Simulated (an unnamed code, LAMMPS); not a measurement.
**What do other settings change for glassy 62GeO2-38BaO (mol %) (76 atoms)?**

Density of this cell: 4.67 g/cm³. The cell holds 76 atoms: 18 Ge, 11 Ba and 47 O. Cell: a = 10.830 Å, b = 10.830 Å, c = 10.830 Å, α = 90.0°, β = 90.0°, γ = 90.0°. 76 atoms (18 Ge, 11 Ba, 47 O) placed at random at 4.59 g/cm³, melted at 4000 K for 10 ps at fixed volume with the Morse and Coulomb pair potential with partial charges (Pedone, Malavasi, Menziani, Cormack and Segre, J. Phys. Chem. B 110, 11780 (2006)). Quenched from 4000 K to 300 K at 20 K/ps and fixed volume, held 10 ps at zero pressure, then minimised at fixed cell.

Geometry: as in the input.

Reference run: Kohn-Sham DFT, PBE, PAW (set soft_2), plane waves (unnamed code), cutoff 420 eV, Γ point, fixed occupations.

```
r.m.s. force component                           : 1.067 eV/Å
pressure                                         : 5.838 GPa
gap (highest filled to lowest empty level) : 2.175 eV
SCF cycles                                       : 10
time                                             : 34 s on 4 threads of Arm Neoverse V1, shared host
```

**Question.** The same geometry is run again with each of these changes. How far do the results move, and how long does each run take?
- support functions low
- support functions medium
- support functions medium, spacing 0.33 Å
- support functions medium, spacing 0.275 Å

Each row is set against the plane-wave reference (Kohn-Sham DFT, PBE, PAW (set soft_2), plane waves; r.m.s. force component 1.07 eV/Å). Energies are set beside the reference only for runs with its functional, potentials and electron count. Times are for 4 threads of Arm Neoverse V1, shared host. The reference's time includes the DOS, ELF, the stress and grids, which some other runs skip.

| run | Δ force, r.m.s. (meV/Å) | share of r.m.s. force (%) | Δ energy (meV/atom) | Δ gap (eV) | cycles | time | host memory (GiB) |
| --- | --- | --- | --- | --- | --- | --- | --- |
| reference | - | - | - | - | 10 | 34 s | 1.7 |
| support functions low | 5.02 | 0.471 | -6.88 | -4.0e-4 | 14 | 2.5 min | 3.6 |
| support functions medium | 5.07 | 0.475 | -6.89 | -5.0e-4 | 15 | 2.7 min | 3.7 |
| support functions medium, spacing 0.33 Å | 43.9 | 4.11 | 4.18 | -0.0148 | 15 | 87 s | 2.1 |
| support functions medium, spacing 0.275 Å | 1.85 | 0.173 | -7.26 | 2.0e-4 | 15 | 2.2 min | 2.7 |

Among numerical settings the force difference runs from 1.8 meV/Å (support functions medium, spacing 0.275 Å) to 44 meV/Å (support functions medium, spacing 0.33 Å). At 76 atoms the fastest of the runs at a preset level, support functions low, takes roughly 4.4 times the time of plane waves (whose run also made extra analyses, so the like-for-like ratio is larger), in 14 SCF cycles against 10. Differences between support functions and plane waves include what basis error the plane-wave run still has. 

[Logs are printed without paths, hosts, clocks, repeated set-up lines and the standing remarks that a program may print on its own settings, such as how far it seeks lower states.]

[Hosts, paths, dates, database ids (printed as entryN), source tags and the programs' standing remarks are cut or masked in the printed files.]
